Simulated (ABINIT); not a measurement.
## AlN (P6_3/mmc): G0W0 in ABINIT against the screening cutoff in the self-energy

Wanted: the cheapest screening cutoff in the self-energy that holds the gap of AlN (P6_3/mmc).

Method: LDA and many-body steps on it, plane waves, in ABINIT 10.8.3.

## (1) Set-up

The structure is hexagonal, space group P6_3/mmc (No. 194). Conventional cell: a = 3.312 Å, b = 3.312 Å, c = 4.188 Å, α = 90.00°, β = 90.00°, γ = 120.00°. Nearest to Al lie 5 N at 1.91 to 2.09 Å. N has 5 Al at 1.91 to 2.09 Å nearest. Farther neighbours and most contacts between anions are not listed.

The cell and positions are those that the Materials Project relaxed with its own functionals (PBE, PBE+U or r2SCAN), kept fixed. This is not the form that AlN usually takes at ambient conditions.

## (2) Screening, 3×3×2 mesh, 72 bands, screening to 176.9 eV

This step: ABINIT 10.8.3; RPA screening on LDA, plane waves, norm-conserving pseudopotentials.

The RPA dielectric matrix is built and inverted for each q.

The input, run.abi:

```
acell 3*1.0 Angstrom
rprim 
  3.312115741816 -0.000000000004 0.000000000000
  -1.656057870905 2.868376372688 0.000000000000
  0.000000000000 0.000000000000 4.187563000000
ntypat 2
znucl 13 7
natom 4
typat 1 1 2 2
xred 
  0.333333333333 0.666666666667 0.750000000000
  0.666666666667 0.333333333333 0.250000000000
  0.333333333333 0.666666666667 0.250000000000
  0.666666666667 0.333333333333 0.750000000000
pp_dirpath "pseudos"
pseudos "Al.upf, N.upf"
ecut 36
ngkpt 3 3 2
nshiftk 1
shiftk 0 0 0
kptopt 1
chksymbreak 0
istwfk *1
occopt 1
irdwfk 1
optdriver 3
nband 72
ecuteps 6.5
inclvkb 2
awtr 1
symchi 1
indata_prefix "in"
outdata_prefix "out"
tmpdata_prefix "tmp"
```

Command:

```sh
$ OMP_NUM_THREADS=1 mpirun -n 4 abinit run.abi > log
```

The log of the run:

```text
.Version 10.8.3 of ABINIT. v10.8.2 released Aug 2026.

 Symmetries : space group P6_3/m m c (#194); Bravais hP (primitive hexag.)
[... echo of the input left out ...]
== DATASET  1 ==================================================================
-   mpi_nproc: 4, omp_nthreads: 1 (-1 if OMP is not activated)

--- !DatasetInfo
iteration_state: {dtset: 1, }
dimensions: {natom: 4, nkpt: 6, mband: 72, nsppol: 1, nspinor: 1, nspden: 1, mpw: 2794, }
cutoff_energies: {ecut:  36.0, pawecutdg:  -1.0, }
electrons: {nelect:   1.60000000E+01, charge:   0.00000000E+00, occopt:   1.00000000E+00, tsmear:   1.00000000E-02, }

 SCREENING: Calculation of the susceptibility and dielectric matrices

 Based on a program developped by R.W. Godby, V. Olevano, G. Onida, and L. Reining.
 Incorporated in ABINIT by V. Olevano, G.-M. Rignanese, and M. Torrent.
.Using double precision arithmetic ; gwpc =  8

[... cell and pseudopotentials left out ...]
--------------------------------------------------------------------------------

 ==== K-mesh for the wavefunctions ====
 Number of points in the irreducible wedge :     6
[... list of points left out ...]
 Together with 24 symmetry operations and time-reversal symmetry
 yields    18 points in the full Brillouin Zone.

 ==== Q-mesh for the screening function ====
 Number of points in the irreducible wedge :     6
[... list of points left out ...]
 Together with 24 symmetry operations and time-reversal symmetry
 yields    18 points in the full Brillouin Zone.

 setmesh: FFT mesh size selected  =    24x   24x   32
          total number of points  =        18432

 vcoul_init : cutoff-mode = AUXILIARY_FUNCTION
 q-points for optical limit:   1
     1)      0.000010    0.000020    0.000030

- screening: taking advantage of time-reversal symmetry
- Maximum band index for partially occupied states nbvw = 8
- Remaining bands to be divided among processors   nbcw = 64
- Number of bands treated by each node ~16

 Number of electrons calculated from density =   16.0000; Expected =   16.0000
 average of density, n =  0.059596
 r_s =    1.5882
 omega_plasma =   23.5486 [eV]

 calculating chi0 at frequencies [eV] :
  1    0.000000E+00    0.000000E+00
  2    0.000000E+00    2.354864E+01

--------------------------------------------------------------------------------
  q-point number  1        q = ( 0.000000, 0.000000, 0.000000) [r.l.u.]
--------------------------------------------------------------------------------
[... chi0 elements left out ...]
 For q-point:  0.000010 0.000020 0.000030
  dielectric constant =   4.8126
  dielectric constant without local fields =   5.2906

  Average fulfillment of the sum rule on Im[epsilon] for q-point    1 :     70.52  [%]
[... wings left out ...]
  q-point number  2        q = ( 0.333333, 0.000000, 0.000000) [r.l.u.]
--------------------------------------------------------------------------------
[... chi0 elements left out ...]
  Average fulfillment of the sum rule on Im[epsilon] for q-point    2 :     78.59  [%]

 [... 4 further q-points ...]
```

Wall time 4.4 s (4 MPI ranks of Arm Neoverse V2, shared host); peak memory 0.5 GiB.

Numbers from this step:

- ε∞ with local fields, on this mesh, along the program's q direction: 4.813
- the same without local fields: 5.291
- plasma frequency: 23.55 eV
- plane waves in the screening matrix: 225

Local fields lower ε∞ by 9 %. On a Γ-centred mesh this coarse the value itself is usually too large, while a short band sum pulls it down.

## (3) 0.7 Ha

This step: G0W0 on LDA, plane waves, norm-conserving pseudopotentials.

run.abi: that of step 2 with these lines changed.

```diff
@@ -25,8 +25,15 @@
 irdwfk 1
-optdriver 3
+optdriver 4
 nband 72
-ecuteps 6.5
-inclvkb 2
-awtr 1
-symchi 1
+gwcalctyp 0
+ecutsigx 36
+symsigma 1
+nkptgw 1
+kptgw 
+  0.0000000000 0.0000000000 0.0000000000
+bdgw 
+  6 10
+ecuteps 0.7
+irdscr 1
+ppmodel 1
 indata_prefix "in"
```

The log of the run:

```text
.Version 10.8.3 of ABINIT. v10.8.2 released Aug 2026.

 Symmetries : space group P6_3/m m c (#194); Bravais hP (primitive hexag.)
[... echo of the input left out ...]
== DATASET  1 ==================================================================
-   mpi_nproc: 4, omp_nthreads: 1 (-1 if OMP is not activated)

--- !DatasetInfo
iteration_state: {dtset: 1, }
dimensions: {natom: 4, nkpt: 6, mband: 72, nsppol: 1, nspinor: 1, nspden: 1, mpw: 2794, }
cutoff_energies: {ecut:  36.0, pawecutdg:  -1.0, }
electrons: {nelect:   1.60000000E+01, charge:   0.00000000E+00, occopt:   1.00000000E+00, tsmear:   1.00000000E-02, }

 SIGMA: Calculation of the GW corrections

 Based on a program developped by R.W. Godby, V. Olevano, G. Onida, and L. Reining.
 Incorporated in ABINIT by V. Olevano, G.-M. Rignanese, and M. Torrent.
.Using double precision arithmetic ; gwpc =  8

[... cell and pseudopotentials left out ...]
--------------------------------------------------------------------------------

 ==== K-mesh for the wavefunctions ====
 Number of points in the irreducible wedge :     6
[... list of points left out ...]
 Together with 24 symmetry operations and time-reversal symmetry
 yields    18 points in the full Brillouin Zone.

 ==== Q-mesh for screening function ====
 Number of points in the irreducible wedge :     6
[... list of points left out ...]
 Together with 24 symmetry operations and time-reversal symmetry
 yields    18 points in the full Brillouin Zone.

 vcoul_init : cutoff-mode = AUXILIARY_FUNCTION
 q-points for optical limit:   1
     1)      0.000010    0.000020    0.000030
 setmesh: FFT mesh size selected  =    36x   36x   48
          total number of points  =        62208

 Number of electrons calculated from density =   16.0000; Expected =   16.0000
 average of density, n =  0.059596
 r_s =    1.5882
 omega_plasma =   23.5486 [eV]

 === KS Band Gaps ===
  >>>> For spin  1
   Minimum direct gap =   3.2978 [eV], located at k-point      :   0.0000  0.0000  0.0000
   Fundamental gap    =   3.2978 [eV], Top of valence bands at :   0.0000  0.0000  0.0000
                                       Bottom of conduction at :   0.0000  0.0000  0.0000
 SIGMA fundamental parameters:
 PLASMON POLE MODEL  1
 number of plane-waves for SigmaX                 2763
 number of plane-waves for SigmaC and W              9
 number of plane-waves for wavefunctions          2763
 number of bands                                    72
 number of independent spin polarizations            1
 number of spinorial components                      1
 number of k-points in IBZ                           6
 number of q-points in IBZ                           6
 number of symmetry operations                      24
 number of k-points in BZ                           18
 number of q-points in BZ                           18
 number of frequencies for dSigma/dE                 9
 frequency step for dSigma/dE [eV]                0.25
 number of omega for Sigma on real axis              0
 max omega for Sigma on real axis  [eV]           0.00
 zcut for avoiding poles [eV]                     0.10

 EPSILON^-1 parameters (SCR file):
 dimension of the eps^-1 matrix on file            225
 dimension of the eps^-1 matrix used                 9
 number of plane-waves for wavefunctions          2763
 number of bands                                    72
 number of q-points in IBZ                           6
 number of frequencies                               2
 number of real frequencies                          1
 number of imag frequencies                          1

 matrix elements of self-energy operator (all in [eV])

 Perturbative Calculation

--- !SelfEnergy_ee
iteration_state: {dtset: 1, }
kpoint     : [   0.000,    0.000,    0.000, ]
spin       : 1
KS_gap     :    3.298
QP_gap     :    4.855
Delta_QP_KS:    1.557
data: !SigmaeeData |
     Band     E0 <VxcDFT>   SigX SigC(E0)      Z dSigC/dE  Sig(E)    E-E0       E
        6   5.877 -16.550 -20.610   3.231   0.842  -0.187 -17.248  -0.698   5.178
        7   5.877 -16.550 -20.610   3.231   0.842  -0.187 -17.248  -0.698   5.178
        8   7.479 -17.371 -20.916   3.025   0.846  -0.181 -17.811  -0.440   7.039
        9  10.777 -12.544  -7.617  -3.612   0.850  -0.176 -11.427   1.117  11.894
       10  11.740 -10.531  -5.315  -3.638   0.852  -0.173  -9.186   1.345  13.084

== END DATASET(S) ==============================================================
================================================================================

 -outvars: echo values of variables after computation  --------
           etotal      0.0000000000E+00
            nband          72
             nkpt           6
          spgroup         194
 [... the other variables as echoed above ...]

 Calculation completed.
```

Run time: 2 s. Hardware: 4 MPI ranks; peak memory 0.11 GiB.

Numbers from this step:

* G0W0 gap on the points computed: 4.855 eV
* starting gap on the mesh: 3.298 eV
* k of the valence top: 0, 0, 0
* k of the conduction bottom: 0, 0, 0
* Z at the valence top: 0.846
* Z at the conduction bottom: 0.85
* least direct G0W0 gap on the computed points: 4.855 eV

## (4) 1.3 Ha

run.abi: that of step 3 with these lines changed.

```diff
@@ -35,3 +35,3 @@
   6 10
-ecuteps 0.7
+ecuteps 1.3
 irdscr 1
```

The log of the run:

```text
.Version 10.8.3 of ABINIT. v10.8.2 released Aug 2026.

 Symmetries : space group P6_3/m m c (#194); Bravais hP (primitive hexag.)
[... echo of the input left out ...]
== DATASET  1 ==================================================================
-   mpi_nproc: 4, omp_nthreads: 1 (-1 if OMP is not activated)

--- !DatasetInfo
iteration_state: {dtset: 1, }
dimensions: {natom: 4, nkpt: 6, mband: 72, nsppol: 1, nspinor: 1, nspden: 1, mpw: 2794, }
cutoff_energies: {ecut:  36.0, pawecutdg:  -1.0, }
electrons: {nelect:   1.60000000E+01, charge:   0.00000000E+00, occopt:   1.00000000E+00, tsmear:   1.00000000E-02, }

 SIGMA: Calculation of the GW corrections

 Based on a program developped by R.W. Godby, V. Olevano, G. Onida, and L. Reining.
 Incorporated in ABINIT by V. Olevano, G.-M. Rignanese, and M. Torrent.
.Using double precision arithmetic ; gwpc =  8

[... cell and pseudopotentials left out ...]
--------------------------------------------------------------------------------

 ==== K-mesh for the wavefunctions ====
 Number of points in the irreducible wedge :     6
[... list of points left out ...]
 Together with 24 symmetry operations and time-reversal symmetry
 yields    18 points in the full Brillouin Zone.

 ==== Q-mesh for screening function ====
 Number of points in the irreducible wedge :     6
[... list of points left out ...]
 Together with 24 symmetry operations and time-reversal symmetry
 yields    18 points in the full Brillouin Zone.

 vcoul_init : cutoff-mode = AUXILIARY_FUNCTION
 q-points for optical limit:   1
     1)      0.000010    0.000020    0.000030
 setmesh: FFT mesh size selected  =    36x   36x   48
          total number of points  =        62208

 Number of electrons calculated from density =   16.0000; Expected =   16.0000
[...]
number of q-points in IBZ                           6
 number of symmetry operations                      24
 number of k-points in BZ                           18
 number of q-points in BZ                           18
 number of frequencies for dSigma/dE                 9
 frequency step for dSigma/dE [eV]                0.25
 number of omega for Sigma on real axis              0
 max omega for Sigma on real axis  [eV]           0.00
 zcut for avoiding poles [eV]                     0.10

 EPSILON^-1 parameters (SCR file):
 dimension of the eps^-1 matrix on file            225
 dimension of the eps^-1 matrix used                23
 number of plane-waves for wavefunctions          2763
 number of bands                                    72
 number of q-points in IBZ                           6
 number of frequencies                               2
 number of real frequencies                          1
 number of imag frequencies                          1

 matrix elements of self-energy operator (all in [eV])

 Perturbative Calculation

--- !SelfEnergy_ee
iteration_state: {dtset: 1, }
kpoint     : [   0.000,    0.000,    0.000, ]
spin       : 1
KS_gap     :    3.298
QP_gap     :    4.328
Delta_QP_KS:    1.030
data: !SigmaeeData |
     Band     E0 <VxcDFT>   SigX SigC(E0)      Z dSigC/dE  Sig(E)    E-E0       E
        6   5.877 -16.550 -20.610   3.474   0.816  -0.225 -17.029  -0.479   5.398
        7   5.877 -16.550 -20.610   3.474   0.816  -0.225 -17.029  -0.479   5.398
        8   7.479 -17.371 -20.916   3.239   0.821  -0.218 -17.622  -0.251   7.228
        9  10.777 -12.544  -7.617  -3.993   0.834  -0.199 -11.765   0.779  11.556
       10  11.740 -10.531  -5.315  -4.001   0.838  -0.193  -9.512   1.018  12.758

== END DATASET(S) ==============================================================
================================================================================

 -outvars: echo values of variables after computation  --------
           etotal      0.0000000000E+00
            nband          72
             nkpt           6
          spgroup         194
 [... the other variables as echoed above ...]

 Calculation completed.
```

Elapsed: 2 s, on 4 MPI ranks; peak memory 0.11 GiB.

This step gave:

```yaml
g0w0_gap_on_the_points_computed: 4.328 eV
starting_gap_on_the_mesh: 3.298 eV
k_of_the_valence_top: 0, 0, 0
k_of_the_conduction_bottom: 0, 0, 0
z_at_the_valence_top: 0.821
z_at_the_conduction_bottom: 0.834
least_direct_g0w0_gap_on_the_computed_points: 4.328 eV
```

## (5) 2.3 Ha

The self-energy is evaluated for the states that the input lists, and the levels follow from it, in one-shot runs by the linearised quasiparticle equation.

run.abi: that of step 4 with these lines changed.

```diff
@@ -35,3 +35,3 @@
   6 10
-ecuteps 1.3
+ecuteps 2.3
 irdscr 1
```

The log of the run:

```text
.Version 10.8.3 of ABINIT. v10.8.2 released Aug 2026.

 Symmetries : space group P6_3/m m c (#194); Bravais hP (primitive hexag.)
[... echo of the input left out ...]
== DATASET  1 ==================================================================
-   mpi_nproc: 4, omp_nthreads: 1 (-1 if OMP is not activated)

--- !DatasetInfo
iteration_state: {dtset: 1, }
dimensions: {natom: 4, nkpt: 6, mband: 72, nsppol: 1, nspinor: 1, nspden: 1, mpw: 2794, }
cutoff_energies: {ecut:  36.0, pawecutdg:  -1.0, }
[...]
8   7.479 -17.371 -20.916   3.259   0.811  -0.232 -17.603  -0.232   7.247
        9  10.777 -12.544  -7.617  -3.969   0.829  -0.206 -11.750   0.794  11.571
       10  11.740 -10.531  -5.315  -4.073   0.835  -0.197  -9.577   0.954  12.693

== END DATASET(S) ==============================================================
================================================================================

 -outvars: echo values of variables after computation  --------
           etotal      0.0000000000E+00
            nband          72
             nkpt           6
          spgroup         194
 [... the other variables as echoed above ...]

 Calculation completed.
```

The job ended after 2 s (4 MPI ranks; peak memory 0.11 GiB).

This step gave:

```
G0W0 gap on the points computed              : 4.324 eV
starting gap on the mesh                     : 3.298 eV
k of the valence top                         : 0, 0, 0
k of the conduction bottom                   : 0, 0, 0
least direct G0W0 gap on the computed points : 4.324 eV
```

The gap on the mesh goes from 3.30 eV to 4.32 eV, a correction of +1.03 eV.

(Part 1 of 2 ends here.)

[Paths, hosts, dates, memory and timing lines, banners, echoed tables and standing remarks are left out of the program output.]

[Logs are printed without paths, hosts, clocks, repeated set-up lines and the standing remarks that a program may print on its own settings, such as how far it seeks lower states.]

[Runs of the session that timed out or met a known fault of the program may be left out.]

[Hosts, paths, dates, database ids (printed as entryN), source tags and the programs' standing remarks are cut or masked in the printed files.]

[G0W0 gaps are taken among the corrected bands and points alone; a level outside them can change the order at an edge.]

[Where the unnamed code stands beside ABINIT at settings called matched, ABINIT's density can come from a denser mesh and the files from another edition; pairs whose starting gaps differed by over 0.03 eV were left out, so agreement reads better than it is.]
